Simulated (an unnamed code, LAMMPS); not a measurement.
# How settings change the result for glassy 76SiO2-24MgO (mol %) (94 atoms)

Aim: see how far forces, energy, pressure and gap of glassy 76SiO2-24MgO (mol %) (94 atoms) move when the settings change, and what each change costs. A setting counts as converged where the r.m.s. difference of forces stays under 1 % of the r.m.s. force.

Calculated with the unnamed code; Kohn-Sham DFT, PBE, PAW (set soft_2), plane waves.

Report form: the programs' logs are mostly left out.

### Step 1. The starting structure

The cell holds 94 atoms: 26 Si, 8 Mg and 60 O. Its edges and angles: a = 10.793 Å, b = 10.793 Å, c = 10.793 Å, α = 90.0°, β = 90.0°, γ = 90.0°. 94 atoms (26 Si, 8 Mg, 60 O) placed at random at 2.34 g/cm³, melted at 4000 K for 10 ps at fixed volume with the Morse and Coulomb pair potential with partial charges (Pedone, Malavasi, Menziani, Cormack and Segre, J. Phys. Chem. B 110, 11780 (2006)). Quenched from 4000 K to 300 K at 50 K/ps and fixed volume, held 10 ps at zero pressure.

Before any run, some limits are plain. The quench rate of 50 K/ps far exceeds what a furnace or splat quench reaches, so expect more defects and frozen-in strain than in a real sample. The starting topology of bonds comes from the classical model, and needn't be the one that DFT or experiment would give. Only the Γ point is sampled in the main run, in a cell whose shortest periodic width is 11 Å.

### Step 2. Making the structure

A classical potential makes the cell, at a small fraction of what the same run would cost in DFT.

This step: classical MD, Morse and Coulomb pair potential with partial charges (Pedone, Malavasi, Menziani, Cormack and Segre, J. Phys. Chem. B 110, 11780 (2006)) (LAMMPS 22 Jul 2025 - Update 4).

File in.lmp:

```
# melt-quench of Si26Mg8O60
units metal
atom_style charge
boundary p p p
region box block 0 11.0206 0 11.0206 0 11.0206
create_box 3 box
mass 1 28.0850   # Si
mass 2 24.3050   # Mg
mass 3 15.9990   # O
create_atoms 1 random 26 116246 NULL overlap 1.5 maxtry 2000
create_atoms 2 random 8 116253 NULL overlap 1.5 maxtry 2000
create_atoms 3 random 60 116260 NULL overlap 1.5 maxtry 2000
pair_style hybrid/overlay pedone 5.5 coul/long 8.0
pair_coeff * * coul/long
pair_coeff 1 3 pedone 0.340554 2.006700 2.100000 1   # Si-O
pair_coeff 2 3 pedone 0.038908 2.281000 2.586153 5   # Mg-O
pair_coeff 3 3 pedone 0.042395 1.379316 3.618701 22   # O-O
set type 1 charge 2.4
set type 2 charge 1.2
set type 3 charge -1.2
kspace_style pppm 1.0e-4
neigh_modify delay 0 every 1 check yes
thermo_style custom step time temp pe press density
thermo_modify norm yes
timestep 0.002
thermo 100
min_style cg
minimize 1e-4 1e-4 200 2000
reset_timestep 0
velocity all create 4000 116247 mom yes dist gaussian
fix lim all nve/limit 0.05
fix lan all langevin 4000 4000 0.2 116248 zero yes
thermo 500
run 1000 post no
# [... 7 lines left out ...]
fix md all nvt temp 4000 300 0.2
run 37000 post no
unfix md
thermo 1666
fix md all npt temp 300 300 0.2 iso 0 0 2
run 5000 post no
unfix md
write_dump all custom glass.dump id type xs ys zs modify sort id
```

Command:

```console
$ lmp -in in.lmp -log none -nocite
```

### Step 3. Plane-wave single point

This run is the reference for what follows, at a cutoff of 420 eV.

File input.yaml:

```yaml
crystal:
  lattice:
    - [10.79285, 0.0, 0.0]
    - [0.0, 10.79285, 0.0]
    - [0.0, 0.0, 10.79285]
  atoms:
    - { symbol: Si, position: [0.38818, 0.31951, 0.76094] }
    - { symbol: Si, position: [0.1954, 0.4556, 0.92068] }
    - { symbol: Si, position: [0.16508, 0.11978, 0.77826] }
    - { symbol: Si, position: [0.11286, 0.99338, 0.29121] }
    - { symbol: Si, position: [0.04081, 0.45458, 0.66265] }
    - { symbol: Si, position: [0.87591, 0.18505, 0.83848] }
    - { symbol: Si, position: [0.73254, 0.96965, 0.7749] }
    - { symbol: Si, position: [0.7998, 0.25078, 0.22729] }
    - { symbol: Si, position: [0.06751, 0.34681, 0.16907] }
    - { symbol: Si, position: [0.68176, 0.32538, 0.47582] }
    - { symbol: Si, position: [0.66968, 0.35156, 0.75813] }
    - { symbol: Si, position: [0.30771, 0.28256, 0.31369] }
    - { symbol: Si, position: [0.69582, 0.98962, 0.30051] }
    - { symbol: Si, position: [0.53881, 0.33655, 0.1247] }
    - { symbol: Si, position: [0.1543, 0.85027, 0.65932] }
    - { symbol: Si, position: [0.30063, 0.47794, 0.53017] }
    - { symbol: Si, position: [0.01616, 0.61534, 0.28943] }
    - { symbol: Si, position: [0.22553, 0.98034, 0.03182] }
    - { symbol: Si, position: [0.60533, 0.6399, 0.80494] }
    - { symbol: Si, position: [0.85542, 0.76728, 0.89316] }
    - { symbol: Si, position: [0.53335, 0.62906, 0.07706] }
    - { symbol: Si, position: [0.77949, 0.74884, 0.16206] }
    - { symbol: Si, position: [0.93467, 0.68629, 0.55974] }
    - { symbol: Si, position: [0.13882, 0.72586, 0.90858] }
    - { symbol: Si, position: [0.70503, 0.84993, 0.52028] }
    - { symbol: Si, position: [0.47477, 0.09479, 0.43222] }
    - { symbol: Mg, position: [0.25391, 0.73533, 0.40525] }
    - { symbol: Mg, position: [0.88918, 0.00143, 0.10552] }
    - { symbol: Mg, position: [0.44431, 0.83688, 0.60087] }
    - { symbol: Mg, position: [0.54142, 0.60036, 0.45466] }
    - { symbol: Mg, position: [0.96546, 0.1916, 0.48203] }
    - { symbol: Mg, position: [0.49915, 0.0649, 0.95717] }
    - { symbol: Mg, position: [0.25679, 0.6999, 0.12515] }
    - { symbol: Mg, position: [0.42055, 0.9017, 0.22194] }
    - { symbol: O, position: [0.58539, 0.78916, 0.45402] }
    - { symbol: O, position: [0.54548, 0.01637, 0.31516] }
    - { symbol: O, position: [0.36912, 0.97445, 0.05506] }
    - { symbol: O, position: [0.19948, 0.06072, 0.90948] }
    - { symbol: O, position: [0.26171, 0.81584, 0.56386] }
    - { symbol: O, position: [0.35156, 0.14803, 0.37106] }
    - { symbol: O, position: [0.56926, 0.21553, 0.44918] }
    - { symbol: O, position: [0.52038, 0.47984, 0.0882] }
    - { symbol: O, position: [0.2778, 0.21222, 0.73836] }
    - { symbol: O, position: [0.03999, 0.47226, 0.24095] }
    - { symbol: O, position: [0.16892, 0.83492, 0.01727] }
    - { symbol: O, position: [0.79558, 0.27257, 0.37735] }
    - { symbol: O, position: [0.10395, 0.4423, 0.8042] }
    - { symbol: O, position: [0.85661, 0.88779, 0.81383] }
    - { symbol: O, position: [0.98958, 0.71243, 0.90146] }
    - { symbol: O, position: [0.94362, 0.56798, 0.65565] }
    - { symbol: O, position: [0.37518, 0.41036, 0.64255] }
    - { symbol: O, position: [0.19414, 0.60146, 0.96801] }
    - { symbol: O, position: [0.53003, 0.27377, 0.77594] }
    - { symbol: O, position: [0.99517, 0.63374, 0.43411] }
    - { symbol: O, position: [0.75024, 0.96593, 0.42954] }
    - { symbol: O, position: [0.42961, 0.71659, 0.15384] }
    - { symbol: O, position: [0.68044, 0.32353, 0.17162] }
    - { symbol: O, position: [0.78607, 0.10333, 0.7445] }
    - { symbol: O, position: [0.2861, 0.37028, 0.42958] }
    - { symbol: O, position: [0.23979, 0.90683, 0.31731] }
    - { symbol: O, position: [0.63154, 0.48855, 0.783] }
    - { symbol: O, position: [0.68924, 0.91187, 0.6521] }
    - { symbol: O, position: [0.71477, 0.86376, 0.2252] }
    - { symbol: O, position: [0.65014, 0.46107, 0.42985] }
    - { symbol: O, position: [0.07488, 0.08597, 0.39432] }
    - { symbol: O, position: [0.63147, 0.97259, 0.8843] }
    - { symbol: O, position: [0.83176, 0.81952, 0.03664] }
    - { symbol: O, position: [0.02255, 0.80158, 0.61198] }
    - { symbol: O, position: [0.15122, 0.04148, 0.14611] }
    - { symbol: O, position: [0.67085, 0.66123, 0.12044] }
    - { symbol: O, position: [0.43903, 0.32247, 0.24021] }
    - { symbol: O, position: [0.51548, 0.65683, 0.92951] }
    - { symbol: O, position: [0.12788, 0.38327, 0.03432] }
    - { symbol: O, position: [0.99135, 0.33587, 0.58899] }
    - { symbol: O, position: [0.80814, 0.74914, 0.52899] }
    - { symbol: O, position: [0.79471, 0.31472, 0.83698] }
    - { symbol: O, position: [0.50192, 0.22597, 0.03314] }
    - { symbol: O, position: [0.98302, 0.92574, 0.25747] }
    [... 10 atom lines left out ...]
    - { symbol: O, position: [0.70746, 0.33384, 0.61372] }
    - { symbol: O, position: [0.93775, 0.27089, 0.1808] }
    - { symbol: O, position: [0.15217, 0.99572, 0.69388] }
    - { symbol: O, position: [0.02003, 0.1775, 0.79412] }
    - { symbol: O, position: [0.14884, 0.67604, 0.25794] }
    - { symbol: O, position: [0.54571, 0.69202, 0.68663] }
kpoints:
  mp_grid: { grid: [1, 1, 1] }
hamiltonian:
  xc: pbe
scf:
  occupations: { method: fixed }
output:
  forces: true
  stress: true
  populations: true
  dos:
    method: { smearing: { sigma: 0.08 } }
    de: 0.1
    projected: { site_lists: { Mg: [Mg], O: [O], Si: [Si] } }
  eigenvalues: true
  write_density: true
  write_potential: true
  volumetric_format: npy
```

Command:

```console
$ dft run input.yaml --threads 8 --pin off --max-ram 15872MiB --backend cpu --events-out ev --progress --plain --runs-dir out
```

It took 7.8 s on 8 threads of Intel Xeon 6975P-C (Granite Rapids), shared host; peak memory 1.6 GiB.

Read from the output:

| Quantity | Value |
| --- | --- |
| free energy | -66061.4623 eV |
| free energy per atom | -702.7815 eV/atom |
| SCF cycles | 9 |
| pressure | 3.423 GPa |
| r.m.s. force component | 1.265 eV/Å |
| longest force | 5.97 eV/Å |
| Fermi energy | 4.526 eV |
| gap (highest filled to lowest empty level) | 2.259 eV |
| spilling of the projection | 0.01215 |

The r.m.s. force component of 1.3 eV/Å and the pressure of 3.4 GPa set the scale for the differences below.

### Step 4. Cutoff 600 eV

The basis is enlarged, to see how much basis error the reference still holds. It goes from 420 to 600 eV.

input.yaml, the sections that differ from step 3:

```yaml
output:
  forces: true
  stress: true
  populations: true
  dos:
    method: { smearing: { sigma: 0.1 } }
    de: 0.1
    projected: { site_lists: { Mg: [Mg], O: [O], Si: [Si] } }
  eigenvalues: true
basis:
  ecutwfc: "600 eV"
# crystal, kpoints, hamiltonian, scf: as in step 3
```

It took 10 s on 8 threads; peak memory 2.6 GiB.

Forces differ from the reference by 0.5 meV/Å r.m.s., 0.040 % of their size, well within a tolerance of 1 %; the energy by -3.7 meV/atom.

### Step 5. Functional PBEsol

PBEsol restores the gradient expansion of exchange for slowly varying densities and usually gives shorter bonds in solids than PBE.

This step: Kohn-Sham DFT, PBEsol, PAW (set soft_2), plane waves (unnamed code).

input.yaml, the sections that differ from step 4:

```yaml
hamiltonian:
  xc: pbesol
output:
  forces: true
  stress: true
  populations: intrinsic
  dos:
    method: { smearing: { sigma: 0.08 } }
    de: 0.1
    projected: { site_lists: { Mg: [Mg], O: [O], Si: [Si] } }
  eigenvalues: true
# crystal, kpoints, scf: as in step 4
# basis: removed
```

The job ended after 7.9 s (8 threads; peak memory 1.6 GiB).

Forces differ from the reference by 56 meV/Å r.m.s., 4.4 % of their size; the pressure by -2.7 GPa and the gap by -0.062 eV.

### Step 6. Support functions low

The cell is solved in localised support functions.

This step: Kohn-Sham DFT, PBE, PAW (set soft_2), localised support functions (low) (unnamed code).

input.yaml, the sections that differ from step 5:

```yaml
hamiltonian:
  xc: pbe
scf:
  occupations: { method: fixed }
  eigensolver: { kind: { support_functions: { accuracy: low } } }
  max_iter: 150
output:
  forces: true
  stress: true
  populations: true
  dos:
    method: { smearing: { sigma: 0.15 } }
    de: 0.1
    projected: { site_lists: { Mg: [Mg], O: [O], Si: [Si] } }
  eigenvalues: true
# crystal, kpoints: as in step 5
```

Elapsed: 61 s, on 8 threads; peak memory 2.8 GiB; 7.6 min of CPU time.

The program notes that the band table was not solved further than the SCF left it and it switched symmetry off.

Keys that differ from the reference: support_functions.accuracy = "low" and scf.max_iter = 150.

Forces differ from the reference by 0.61 meV/Å r.m.s., 0.049 % of their size, well within a tolerance of 1 %; the energy by -4.8 meV/atom. It took 61 s and 13 cycles; the reference's time can't be set against it, since the two runs asked for unlike analyses.

### Step 7. Cutoff 300 eV

The basis is cut, and this run measures the price in accuracy. It goes from 420 to 300 eV.

This step: Kohn-Sham DFT, PBE, PAW (set soft_2), plane waves (unnamed code).

Edit input.yaml of step 6 so:

```diff
@@ -13,4 +13,2 @@
   occupations: { method: fixed }
-  eigensolver: { kind: { support_functions: { accuracy: low } } }
-  max_iter: 150
 output:
@@ -24 +22,3 @@
   eigenvalues: true
+basis:
+  ecutwfc: "300 eV"
```

The job ended after 4.7 s (8 threads; peak memory 1.2 GiB; 29 s of CPU time).

The program notes that the cutoff lies under the one recommended for these potentials.

Forces differ from the reference by 18 meV/Å r.m.s., 1.4 % of their size, over a tolerance of 1 %; the energy by +297 meV/atom, the pressure by +0.040 GPa and the gap by -0.034 eV. The setting is coarser than the default on purpose.

### Step 8. Functional RPBE

This functional strengthens the gradient correction of exchange, which tends to weaken binding against PBE.

This step: Kohn-Sham DFT, RPBE, PAW (set soft_2), plane waves (unnamed code).

Edit input.yaml of step 7 so:

```diff
@@ -10,3 +10,3 @@
 hamiltonian:
-  xc: pbe
+  xc: rpbe
 scf:
@@ -22,3 +22 @@
   eigenvalues: true
-basis:
-  ecutwfc: "300 eV"
```

Run time: 7.6 s. Hardware: 8 threads; peak memory 1.6 GiB.

Forces differ from the reference by 61 meV/Å r.m.s., 4.8 % of their size; the pressure by +3.1 GPa and the gap by +0.15 eV.

### Step 9. Accuracy high

The program's preset is set to high. The cutoff stays at 420 eV, so this doesn't test the plane-wave basis.

This step: Kohn-Sham DFT, PBE, PAW (set soft_2), plane waves (unnamed code).

input.yaml, the sections that differ from step 8:

```yaml
hamiltonian:
  xc: pbe
output:
  forces: true
  stress: true
  populations: intrinsic
  dos:
    method: { smearing: { sigma: 0.1 } }
    de: 0.1
    projected: { site_lists: { Mg: [Mg], O: [O], Si: [Si] } }
  eigenvalues: true
accuracy: high
# crystal, kpoints, scf: as in step 8
```

Run time: 9.4 s. Hardware: 8 threads; peak memory 1.8 GiB.

Forces differ from the reference by 0.018 meV/Å r.m.s., 0.0014 % of their size, well within a tolerance of 1 %.

### Step 10. JTH PAW set (1380 eV)

The potentials are swapped, which tests an error that a higher cutoff doesn't remove. Both sets freeze the same number of core electrons. Besides, the cutoff goes from 420 to 1380 eV.

This step: Kohn-Sham DFT, PBE, PAW (jth set), plane waves (unnamed code).

input.yaml, the sections that differ from step 9:

```yaml
hamiltonian:
  xc: pbe
  pseudopotentials: { kind: paw, source: jth }
output:
  forces: true
  stress: true
  populations: true
  dos:
    method: { smearing: { sigma: 0.15 } }
    de: 0.1
    projected: { site_lists: { Mg: [Mg], O: [O], Si: [Si] } }
  eigenvalues: true
# crystal, kpoints, scf: as in step 9
# accuracy: removed
```

It took 48 s on 8 threads; peak memory 9.6 GiB.

Notices of the run: radial quadrature taken.

Keys that differ from the reference: hamiltonian.pseudopotentials.kind = "paw" and hamiltonian.pseudopotentials.source = "jth".

Forces differ from the reference by 77 meV/Å r.m.s., 6.1 % of their size; the pressure by -1.4 GPa and the gap by -0.0051 eV. It took 48 s and 13 cycles; the reference's time can't be set against it, since the two runs asked for unlike analyses.

### Step 11. K-mesh 2×2×2

Large cells are often run on few k-points; this run checks whether the reference had enough.

This step: Kohn-Sham DFT, PBE, PAW (set soft_2), plane waves (unnamed code).

input.yaml, the sections that differ from step 10:

```yaml
kpoints:
  mp_grid: { grid: [2, 2, 2] }
hamiltonian:
  xc: pbe
output:
  forces: true
  stress: true
  populations: true
  dos:
    method: { smearing: { sigma: 0.1 } }
    de: 0.1
    projected: { site_lists: { Mg: [Mg], O: [O], Si: [Si] } }
  eigenvalues: true
# crystal, scf: as in step 10
```

The job ended after 60 s (8 threads; peak memory 12 GiB).

The program notes that it cut back its work space to fit the memory limit.

Forces differ from the reference by 3.9 meV/Å r.m.s., 0.31 % of their size, within a tolerance of 1 %; the energy by -1.0 meV/atom and the gap by +0.0086 eV. It took 60 s and 9 cycles; the reference's time can't be set against it, since the two runs asked for unlike analyses.

### Step 12. Another setting: scf.occupations.method = "cold" and scf.occupations.width = 0.01

Changed here: scf.occupations.method = "cold" and scf.occupations.width = 0.01.

input.yaml, the sections that differ from step 11:

```yaml
kpoints:
  mp_grid: { grid: [1, 1, 1] }
scf:
  occupations: { method: cold, width: 0.01 }
output:
  forces: true
  stress: true
  populations: true
  dos:
    method: { smearing: { sigma: 0.15 } }
    de: 0.1
    projected: { site_lists: { Mg: [Mg], O: [O], Si: [Si] } }
  eigenvalues: true
# crystal, hamiltonian: as in step 11
```

Run time: 7.6 s. Hardware: 8 threads; peak memory 1.6 GiB.

Forces differ from the reference by 0.006 meV/Å r.m.s., 5.0e-4 % of their size, well within a tolerance of 1 %.

### Step 13. All settings compared

Differences are against the plane-wave reference (Kohn-Sham DFT, PBE, PAW (set soft_2), plane waves), whose r.m.s. force component is 1.27 eV/Å. Energies are set beside the reference only for runs with its functional, potentials and electron count. The program adds a Pulay correction for the finite basis to its stress, so pressure follows the cutoff otherwise than in a code without one. Times are for 8 threads of Intel Xeon 6975P-C (Granite Rapids), shared host. The reference's time includes grids, which some other runs skip.

| run | Δ force, r.m.s. (meV/Å) | share of r.m.s. force (%) | Δ energy (meV/atom) | Δ pressure (GPa) | Δ gap (eV) | cycles | time | host memory (GiB) |
| --- | --- | --- | --- | --- | --- | --- | --- | --- |
| reference | - | - | - | - | - | 9 | 7.8 s | 1.6 |
| cutoff 600 eV | 0.5 | 0.0395 | -3.71 | 0.01 | 8.0e-4 | 9 | 10 s | 2.6 |
| functional PBEsol | 55.7 | 4.40 | - | -2.67 | -0.0617 | 10 | 7.9 s | 1.6 |
| support functions low | 0.614 | 0.0486 | -4.82 | 0.0083 | -3.0e-4 | 13 | 61 s | 2.8 |
| cutoff 300 eV | 18.3 | 1.44 | 297 | 0.0398 | -0.0338 | 10 | 4.7 s | 1.2 |
| functional RPBE | 60.8 | 4.81 | - | 3.15 | 0.153 | 9 | 7.6 s | 1.6 |
| accuracy high | 0.018 | 0.0014 | 0 | 0 | 0 | 12 | 9.4 s | 1.8 |
| JTH PAW set (1380 eV) | 76.6 | 6.06 | - | -1.39 | -0.0051 | 13 | 48 s | 9.6 |
| k-mesh 2×2×2 | 3.87 | 0.306 | -1.02 | 0.0135 | 0.0086 | 9 | 60 s | 12 |
| scf.occupations.method = "cold" and scf.occupations.width = 0.01 | 0.006 | 5.0e-4 | 0 | 0 | 0 | 9 | 7.6 s | 1.6 |

[end of part 1 of 2]

[Logs are printed without paths, hosts, clocks, repeated set-up lines and the standing remarks that a program may print on its own settings, such as how far it seeks lower states.]

[Hosts, paths, dates, database ids (printed as entryN), source tags and the programs' standing remarks are cut or masked in the printed files.]
